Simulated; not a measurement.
## V_F (−1) in a 72-atom cell of MgF2 (P4_2/mnm)

One charge state (−1) of a vacancy in MgF2 (P4_2/mnm), run in a cell of 72 host atoms with 1 F taken out.

Method: plane-wave PAW DFT, PBEsol; relaxation and single points of a defect supercell at fixed charge in a uniform background.

**1. The starting structure**

The cell holds 71 atoms: 24 Mg and 47 F. Cell: a = 9.557 Å, b = 9.557 Å, c = 9.467 Å, α = 90.0°, β = 90.0°, γ = 90.0°. It derives from MgF2 (space group P4_2/mnm). Nearest the centre at fractional (0.402, 0.598, 0.500): Mg25 at 2.05 Å, Mg61 at 2.06 Å, Mg67 at 2.06 Å, F47 at 2.66 Å, F70 at 2.91 Å, F64 at 2.91 Å, F15 at 2.91 Å, F9 at 2.91 Å. The cell carries charge −1.

Structure file:

```xyz
71
Lattice="9.5571 0.0000 0.0000 0.0000 9.5571 0.0000 0.0000 0.0000 9.4667" Properties=species:S:1:pos:R:3 pbc="T T T"
Mg    2.3893    2.3893    1.5778
Mg    0.0000    0.0000    0.0000
F     3.3284    3.3284    0.0000
F     3.8394    0.9392    1.5778
F     1.4501    1.4501    0.0000
F     0.9392    3.8394    1.5778
Mg    2.3893    2.3893    4.7333
Mg    0.0000    0.0000    3.1556
F     3.3284    3.3284    3.1556
F     3.8394    0.9392    4.7333
F     1.4501    1.4501    3.1556
F     0.9392    3.8394    4.7333
Mg    2.3893    2.3893    7.8889
Mg    0.0000    0.0000    6.3111
F     3.3284    3.3284    6.3111
F     3.8394    0.9392    7.8889
F     1.4501    1.4501    6.3111
F     0.9392    3.8394    7.8889
Mg    2.3893    7.1678    1.5778
Mg    0.0000    4.7785    0.0000
F     3.3284    8.1070    0.0000
F     3.8394    5.7177    1.5778
F     1.4501    6.2287    0.0000
F     0.9392    8.6179    1.5778
Mg    2.3893    7.1678    4.7333
Mg    0.0000    4.7785    3.1556
F     3.3284    8.1070    3.1556
F     1.4501    6.2287    3.1556
F     0.9392    8.6179    4.7333
Mg    2.3893    7.1678    7.8889
Mg    0.0000    4.7785    6.3111
F     3.3284    8.1070    6.3111
F     3.8394    5.7177    7.8889
F     1.4501    6.2287    6.3111
F     0.9392    8.6179    7.8889
Mg    7.1678    2.3893    1.5778
Mg    4.7785    0.0000    0.0000
F     8.1070    3.3284    0.0000
F     8.6179    0.9392    1.5778
F     6.2287    1.4501    0.0000
F     5.7177    3.8394    1.5778
Mg    7.1678    2.3893    4.7333
Mg    4.7785    0.0000    3.1556
F     8.1070    3.3284    3.1556
F     8.6179    0.9392    4.7333
F     6.2287    1.4501    3.1556
F     5.7177    3.8394    4.7333
Mg    7.1678    2.3893    7.8889
Mg    4.7785    0.0000    6.3111
F     8.1070    3.3284    6.3111
F     8.6179    0.9392    7.8889
F     6.2287    1.4501    6.3111
F     5.7177    3.8394    7.8889
Mg    7.1678    7.1678    1.5778
Mg    4.7785    4.7785    0.0000
F     8.1070    8.1070    0.0000
F     8.6179    5.7177    1.5778
F     6.2287    6.2287    0.0000
F     5.7177    8.6179    1.5778
Mg    7.1678    7.1678    4.7333
Mg    4.7785    4.7785    3.1556
F     8.1070    8.1070    3.1556
F     8.6179    5.7177    4.7333
F     6.2287    6.2287    3.1556
F     5.7177    8.6179    4.7333
Mg    7.1678    7.1678    7.8889
Mg    4.7785    4.7785    6.3111
F     8.1070    8.1070    6.3111
F     8.6179    5.7177    7.8889
F     6.2287    6.2287    6.3111
F     5.7177    8.6179    7.8889
```

Known beforehand: the electronic dielectric constant, (2.03, 2.03, 2.06), and the static one, (5.73, 5.73, 4.84), from a response run on this crystal (DFPT, PBEsol) at that run's own cell.

The relaxed host is scaled by +3.0 % along all axes; the dielectric constants are those of the unstrained host.

The cell's shortest repeat is 9.5 Å.

**2. Relaxation, PBEsol**

Each atom starts 0.05 Å or so off its site in a random direction: a symmetric start keeps its symmetry, and would miss off-centre moves and Jahn–Teller distortions. Forces are taken at one point at (¼, ¼, ¼). The cell holds 1 electron more than the neutral one, with a uniform background that keeps it neutral on the whole.

Input file qm1.relax/input.yaml:

```yaml
crystal:
  lattice:
    - [4.77854967, 0.0, 0.0]
    - [0.0, 4.77854967, 0.0]
    - [0.0, 0.0, 3.15555042]
  atoms:
    - { symbol: Mg, position: [0.5, 0.5, 0.5] }
    - { symbol: Mg, position: [0.0, 0.0, 0.0] }
    - { symbol: F, position: [0.69653738, 0.69653738, 0.0] }
    - { symbol: F, position: [0.80346262, 0.19653738, 0.5] }
    - { symbol: F, position: [0.30346262, 0.30346262, 0.0] }
    - { symbol: F, position: [0.19653738, 0.80346262, 0.5] }
  supercell: [2, 2, 3]
  defects: [{ vacancy: 27 }]
total_charge: -1
basis:
  ecutwfc: 420
  xc_grid: 2
hamiltonian:
  xc: pbesol
  pseudopotentials: { kind: paw, paw: { folder: soft_1 }, xc_functional: pbe }
kpoints:
  mp_grid: { grid: [1, 1, 1], shift: [0.25, 0.25, 0.25] }
scf:
  occupations: { method: fixed }
  max_iter: 80
output:
  forces: true
  charged_corrections: { epsilon: [2.03, 2.03, 2.06], static_epsilon: [5.73, 5.73, 4.84] }
relax:
  f_tol: 0.02
  max_steps: 80
  random_displacement: { amplitude: 0.05, seed: 3423 }
checkpoint:
  write: "../qm1.relax.run"
  compress: false
  write_wavefunctions: true
  write_every: 100000
```

Command:

```sh
dft run input.yaml --threads 4 --pin off --max-ram 7536MiB --backend cpu --events-out ev --progress --plain --runs-dir out
```

Numbers of over 12 decimals in the logs are rounded to 6 here.

What it wrote:

```text
[... repeated set-up lines and file paths are left out, and long positions are rounded to six places ...]
Engine: dft, x86_64-unknown-linux-gnu
Pseudopotentials: kind: paw
Pseudopotential: Mg, paw, valence charge 10, recommended cutoff 420 eV (normal), soft_1/Mg.paw
Pseudopotential: F, paw, valence charge 7, recommended cutoff 420 eV (normal), soft_1/F.paw
Functional definition: PBEsol
  exchange = pbesol_x
  correlation = pbesol_c
Crystal: 71 atoms, lattice volume = 864.666 Å³
Basis set: ecut = 420 eV, 16959 PW (Γ), exchange–correlation on 128×128×128 points (8 copies of the dense FFT grid, shifted against one another)
Bands: 356, of which v1, the nominal top of the filled ones, is band 285 counted from 1 (284 counted from 0)
Symmetry: 1 space group operations
k-points: 1
Non-local potential: Mg, projectors of the file, l = 0: 3, l = 1: 2, l = 2: 1
Non-local potential: F, projectors of the file, l = 0: 2, l = 1: 2, l = 2: 1
PAW form: soft (Blöchl's): semilocal exchange-correlation on the pseudo side does not see the compensation charge
PAW frozen core: Mg, regenerated for the run's functional, and the local potential with it (the file was generated under x = pbe(κ = 0.804, μ = 0.219515), c = pbe(β = 0.066725))
PAW frozen core: F, regenerated for the run's functional, and the local potential with it (the file was generated under x = pbe(κ = 0.804, μ = 0.219515), c = pbe(β = 0.066725))
PAW one-centre angular grid: Mg, 110 points (default); XC on 64 Gauss nodes
PAW one-centre angular grid: F, 110 points (default); XC on 64 Gauss nodes
Initial density: superposition of atomic densities (chi_scale 0.1, normalization cell, long waves kept (reshape's long-wave potential 0.41 eV rms))
Initial wavefunctions: pseudopotential atomic-orbital guess
Functional: x = pbesol(κ = 0.804, μ = 0.123457), c = pbesol(β = 0.046)
SCF iter   1: F=—  HF=-83645.216311 eV  |F-HF|=—  |Δ(HF+E_count)|=         —  Δρ=1.19e-1  dr2=8.62e1  ethr=3.10e-3  ⟨swp⟩=4.0  Hψ=1058  notcnv=0  defer=68
preconditioner: auto → Resta (q_TF=auto, 2.545 Å⁻¹)  ε∞=3.1  [insulator: Δε(μ)=2.754 eV  Ē_g=17.131 eV  n_scr=250 (ndim 8)  ℏωp=24.6 eV  f_vac=0.022  ε∞_Penn≈3.1]
SCF iter   2: F=—  HF=-83620.244576 eV  |F-HF|=—  |Δ(HF+E_count)|=    2.50e1  Δρ=4.61e-2  dr2=1.61e1  ethr=3.10e-3  ⟨swp⟩=3.0  Hψ=648  notcnv=0  defer=68
SCF iter   3: F=—  HF=-83617.412326 eV  |F-HF|=—  |Δ(HF+E_count)|=    2.83e0  Δρ=1.95e-2  dr2=3.71e0  ethr=2.82e-3  ⟨swp⟩=3.0  Hψ=645  notcnv=0  defer=67
SCF iter   4: F=—  HF=-83616.620236 eV  |F-HF|=—  |Δ(HF+E_count)|=   7.92e-1  Δρ=3.77e-3  dr2=1.89e-1  ethr=6.52e-4  ⟨swp⟩=4.0  Hψ=644  notcnv=0  defer=69
SCF iter   5: F=—  HF=-83616.615946 eV  |F-HF|=—  |Δ(HF+E_count)|=   4.29e-3  Δρ=1.40e-3  dr2=2.99e-2  ethr=3.32e-5  ⟨swp⟩=4.0  Hψ=692  notcnv=0  defer=69
SCF iter   6: F=—  HF=-83616.617392 eV  |F-HF|=—  |Δ(HF+E_count)|=   1.45e-3  Δρ=6.26e-4  dr2=2.66e-3  ethr=5.25e-6  ⟨swp⟩=3.0  Hψ=570  notcnv=0  defer=69
SCF iter   7: F=—  HF=-83616.621757 eV  |F-HF|=—  |Δ(HF+E_count)|=   4.36e-3  Δρ=5.01e-4  dr2=1.21e-3  ethr=4.66e-7  ⟨swp⟩=2.0  Hψ=480  notcnv=0  defer=69
SCF iter   8: F=—  HF=-83616.621516 eV  |F-HF|=—  |Δ(HF+E_count)|=   2.41e-4  Δρ=7.52e-5  dr2=3.33e-5  ethr=2.12e-7  ⟨swp⟩=2.0  Hψ=478  notcnv=0  defer=69
SCF iter   9: F=-83616.621580 eV  HF=-83616.621580 eV  |F-HF|=3.20e-8  |Δ(HF+E_count)|=   6.41e-5  Δρ=1.65e-5  dr2=2.19e-6  ethr=1.75e-9  ⟨swp⟩=4.0  Hψ=1119  notcnv=0
SCF 1 converged in 9 iterations: F = -83616.621580 eV  dr2 = 2.19e-6
  greatest PAW one-centre occupation: 1.000 electrons in one spin orbital (limit 2), on the Mg atom at site 60 (counted from 0), in its partial waves of l = 0
relax step   1: F+E_penalty+E_count = -83616.62157985 eV  Δ(F+E_penalty+E_count) = +0.000e0 eV  max|allowed force component| = 7.404e-1 eV/Å  Δτ_max = 0.0000 Å  (9 SCF iters, dr2 threshold 1.00e-5 eV, accepted)
[... the SCF cycles and remarks between the steps are left out from here to the last step ...]
relax step   2: F+E_penalty+E_count = -83617.12635383 eV  Δ(F+E_penalty+E_count) = -5.048e-1 eV  max|allowed force component| = 5.551e-1 eV/Å  Δτ_max = 0.0668 Å  (5 SCF iters, dr2 threshold 3.43e-5 eV, accepted)
relax step   3: F+E_penalty+E_count = -83617.53543947 eV  Δ(F+E_penalty+E_count) = -4.091e-1 eV  max|allowed force component| = 1.660e-1 eV/Å  Δτ_max = 0.2000 Å  (6 SCF iters, dr2 threshold 1.93e-5 eV, accepted)
relax step   4: F+E_penalty+E_count = -83617.54597768 eV  Δ(F+E_penalty+E_count) = -1.054e-2 eV  max|allowed force component| = 1.744e-1 eV/Å  Δτ_max = 0.0746 Å  (6 SCF iters, dr2 threshold 2.47e-6 eV, accepted)
relax step   5: F+E_penalty+E_count = -83617.58352893 eV  Δ(F+E_penalty+E_count) = -3.755e-2 eV  max|allowed force component| = 2.817e-2 eV/Å  Δτ_max = 0.0438 Å  (5 SCF iters, dr2 threshold 2.72e-6 eV, accepted)
SCF iter   1: F=—  HF=-83617.585430 eV  |F-HF|=—  |Δ(HF+E_count)|=         —  Δρ=1.48e-3  dr2=1.01e-2  ethr=9.93e-6  ⟨swp⟩=6.0  Hψ=690  notcnv=0  defer=69
SCF iter   2: F=—  HF=-83617.583516 eV  |F-HF|=—  |Δ(HF+E_count)|=   1.91e-3  Δρ=7.58e-4  dr2=2.72e-3  ethr=1.77e-6  ⟨swp⟩=2.0  Hψ=580  notcnv=0  defer=69
SCF iter   3: F=—  HF=-83617.583055 eV  |F-HF|=—  |Δ(HF+E_count)|=   4.61e-4  Δρ=1.04e-4  dr2=5.59e-5  ethr=4.77e-7  ⟨swp⟩=2.0  Hψ=558  notcnv=0  defer=69
SCF iter   4: F=—  HF=-83617.585464 eV  |F-HF|=—  |Δ(HF+E_count)|=   2.41e-3  Δρ=4.95e-5  dr2=1.23e-5  ethr=9.81e-9  ⟨swp⟩=2.0  Hψ=556  notcnv=0  defer=67
SCF iter   5: F=—  HF=-83617.585464 eV  |F-HF|=—  |Δ(HF+E_count)|=   8.50e-7  Δρ=1.61e-5  dr2=1.26e-6  ethr=2.16e-9  ⟨swp⟩=2.0  Hψ=556  notcnv=0  defer=67
SCF iter   6: F=—  HF=-83617.585464 eV  |F-HF|=—  |Δ(HF+E_count)|=   1.36e-7  Δρ=5.11e-6  dr2=1.53e-7  ethr=2.20e-10  ⟨swp⟩=2.0  Hψ=556  notcnv=0  defer=67
SCF iter   7: F=-83617.585464 eV  HF=-83617.585464 eV  |F-HF|=1.26e-8  |Δ(HF+E_count)|=   1.40e-8  Δρ=2.19e-6  dr2=2.67e-8  ethr=1.75e-11  ⟨swp⟩=4.0  Hψ=1122  notcnv=0
SCF 6 converged in 7 iterations: F = -83617.585464 eV  dr2 = 2.67e-8
relax step   6: F+E_penalty+E_count = -83617.58546370 eV  Δ(F+E_penalty+E_count) = -1.935e-3 eV  max|allowed force component| = 1.237e-2 eV/Å  Δτ_max = 0.0290 Å  (7 SCF iters, accepted)
NSCF: frozen V_eff on 1 k-points
the band table was solved once a step of the walk had ended and its energy, with any forces and stress, was formed, with the checks that follow a solve (1475 applications of the Hamiltonian). They found nothing against the state; [...]
SCF converged after 7 iterations
Free energy (F): -83617.585464 eV
Harris-Foulkes:  -83617.585464 eV  (|F-HF|=1.26e-8)
Internal energy: -83617.585464 eV  (E = F + TS)
E sigma→0 (E₀):  -83617.585464 eV
Fermi energy:    6.592977 eV
--- Per-component energies (eV) ---
  E_band       = -10379.000889
  E_kinetic    = 11005.965390
  E_local      = -68208.148758  (includes V_loc(G=0)·N_el)
  E_nonlocal   = 8796.200485
  E_hartree    = 23965.452104
  E_xc         = -4221.236894
  E_vxc        = -5451.319722  (∫ρ·V_xc dr)
  E_paw        = -16279.196495  (= ΣΔE_a)
  E_vpaw       = -4452.621121  (= ΣTr[D̂ρ^β])
  E_aug_tail   = 0.035712  (compensation charges beyond the density's cutoff)
  E_ewald      = -38680.064507
  E_core_change = 3.407501  (= ΣΔE_core)
  E_smearing   = -0.000000  (= −TS)
  E_closure    = -0.000000  (closes the sum)
  E_deformation_potential = -11.639077  (in the stress; not in F)
  Σ components = -83617.585464   (vs F -83617.585464, Δ=0.00e0)
--- Forces (eV/Å), atoms counted from 1 ---
  atom   1  Mg     0.00674802     0.00426452     0.00899820
  atom   2  Mg     0.00147193    -0.00228126     0.00013638
  [... 6 atoms left out ...]
  atom   9  F     -0.00433390    -0.00513123    -0.00439842
  [... 5 atoms left out ...]
  atom  15  F     -0.00498040    -0.00478594     0.00440964
  [... 9 atoms left out ...]
  atom  25  Mg     0.00283254    -0.00333041    -0.00088004
  [... 2 atoms left out ...]
  atom  28  F      0.00013848     0.00310471     0.00066502
  [... 3 atoms left out ...]
  atom  32  F     -0.00244032    -0.00061418    -0.00125165
  [... 1 atom left out ...]
  atom  34  F      0.00011026     0.00328333    -0.00075906
  [... 12 atoms left out ...]
  atom  47  F      0.00225806    -0.00163254    -0.00056229
  [... 13 atoms left out ...]
  atom  61  Mg     0.00209263    -0.00265698     0.00692341
  [... 5 atoms left out ...]
  atom  67  Mg     0.00368962    -0.00379656    -0.00582277
  [... 2 atoms left out ...]
  atom  70  F      0.00450195     0.00447979     0.00416342
  [... 1 atom left out ...]
  max |Σ_I F_I| component: 4.14e-5 eV/Å
--- Charged-cell corrections in eV (Makov–Payne, q = -1.000 e, ε = [5.730, 5.730, 4.840]) ---
  F (periodic)     = -83617.585464  (uncorrected; the corrections below are reported, never added to it)
  E_corr1          = +0.395119  (monopole, q²α_M/2ε̄L, of the cell on which ε is isotropic)
  F Makov-Payne    = -83617.190345  (F + E_corr1; no measured alignment; for a localised charge, not one spread in a band: unchecked)
  no potential alignment in this run, which stands beside a crystal: run the host's input off dft write-host-input, and read the two finished runs by dft place-levels (neither reads a slab, a wire or a sheet, whose cell leaves a vacuum)
--- Band table (eV) ---
  k-point 0: bands = ["-69.6253", "-69.6246", "-69.6219", "-69.6219", [... 348 left out ...] "16.1122", "16.1440", "16.1668", "16.2171"]
--- Relaxed structure (6 steps of the walk, 6 accepted, 0 SCFs on fresh bases) ---
  F+E_penalty+E_count = -83617.58546370 eV   max|allowed force component| = 1.237e-2 eV/Å
  atoms:
    - { symbol: Mg, position: [0.249958, 0.248417, 0.166131] }
    - { symbol: Mg, position: [-0.000909, 0.000852, -0.000157] }
    [... 6 atoms left out ...]
    - { symbol: F, position: [0.346472, 0.341266, 0.329323] }
    [... 5 atoms left out ...]
    - { symbol: F, position: [0.346514, 0.341302, 0.670333] }
    [... 9 atoms left out ...]
    - { symbol: Mg, position: [0.267386, 0.732574, 0.499849] }
    [... 2 atoms left out ...]
    - { symbol: F, position: [0.147821, 0.653622, 0.327543] }
    [... 3 atoms left out ...]
    - { symbol: F, position: [0.346276, 0.852190, 0.672156] }
    [... 1 atom left out ...]
    - { symbol: F, position: [0.147865, 0.653556, 0.672139] }
    [... 12 atoms left out ...]
    - { symbol: F, position: [0.601904, 0.397993, 0.499846] }
    [... 13 atoms left out ...]
    - { symbol: Mg, position: [0.492876, 0.507068, 0.339819] }
    [... 5 atoms left out ...]
    - { symbol: Mg, position: [0.492813, 0.507130, 0.659806] }
    [... 2 atoms left out ...]
    - { symbol: F, position: [0.658702, 0.653434, 0.670368] }
    [... 1 atom left out ...]
```

Run time: 3.2 min. Hardware: 4 threads of AMD EPYC 7571, shared host; peak memory 1.9 GiB; 12 min of CPU time.

The steps of the relaxation:

| step | energy less that of the first step (eV) | largest force component (eV/Å) |
| --- | --- | --- |
| 1 | 0.0000 | 0.7404 |
| 2 | -0.5048 | 0.5551 |
| 3 | -0.9139 | 0.1660 |
| 4 | -0.9244 | 0.1744 |
| 5 | -0.9619 | 0.0282 |
| 6 | -0.9639 | 0.0124 |

The atoms that moved most (Å, from the sites as typed, ahead of the random displacement, the mean shift of all atoms taken out):

| atom | dx | dy | dz | length |
| --- | --- | --- | --- | --- |
| Mg25 | 0.163 | -0.163 | 0.000 | 0.230 |
| Mg67 | -0.072 | 0.072 | -0.063 | 0.120 |
| Mg61 | -0.072 | 0.072 | 0.063 | 0.119 |
| F70 | 0.063 | 0.020 | 0.037 | 0.076 |
| F9 | -0.021 | -0.063 | -0.036 | 0.076 |
| F64 | 0.063 | 0.020 | -0.036 | 0.075 |
| F15 | -0.020 | -0.063 | 0.036 | 0.075 |
| F32 | -0.022 | 0.041 | 0.054 | 0.071 |

The largest force component ends at 0.0124 eV/Å, within the tolerance of 0.02 eV/Å. The energy fell by 0.96 eV, counted from the randomly displaced start.

Neighbours of the ideal centre at the end:

| atom | distance (Å) |
| --- | --- |
| Mg25 | 1.816 |
| Mg67 | 1.951 |
| Mg61 | 1.954 |
| F47 | 2.706 |
| F34 | 2.970 |
| F32 | 2.971 |
| F27 | 2.972 |
| F28 | 2.972 |
| F15 | 2.985 |
| F70 | 2.985 |
| F64 | 2.986 |
| F9 | 2.987 |

(Part 1 of 2 ends here.)

[Logs are printed without paths, hosts, clocks, repeated set-up lines and the standing remarks that a program may print on its own settings, such as how far it seeks lower states.]

[Hosts, paths, dates, database ids (printed as entryN), source tags and the programs' standing remarks are cut or masked in the printed files.]

[A defect's name tells the site on which it was built; relaxed atoms can leave that site.]

[For some hosts the program warned that the k-mesh of the response run may be too coarse for force constants and the static dielectric constant; such warnings are not shown here.]
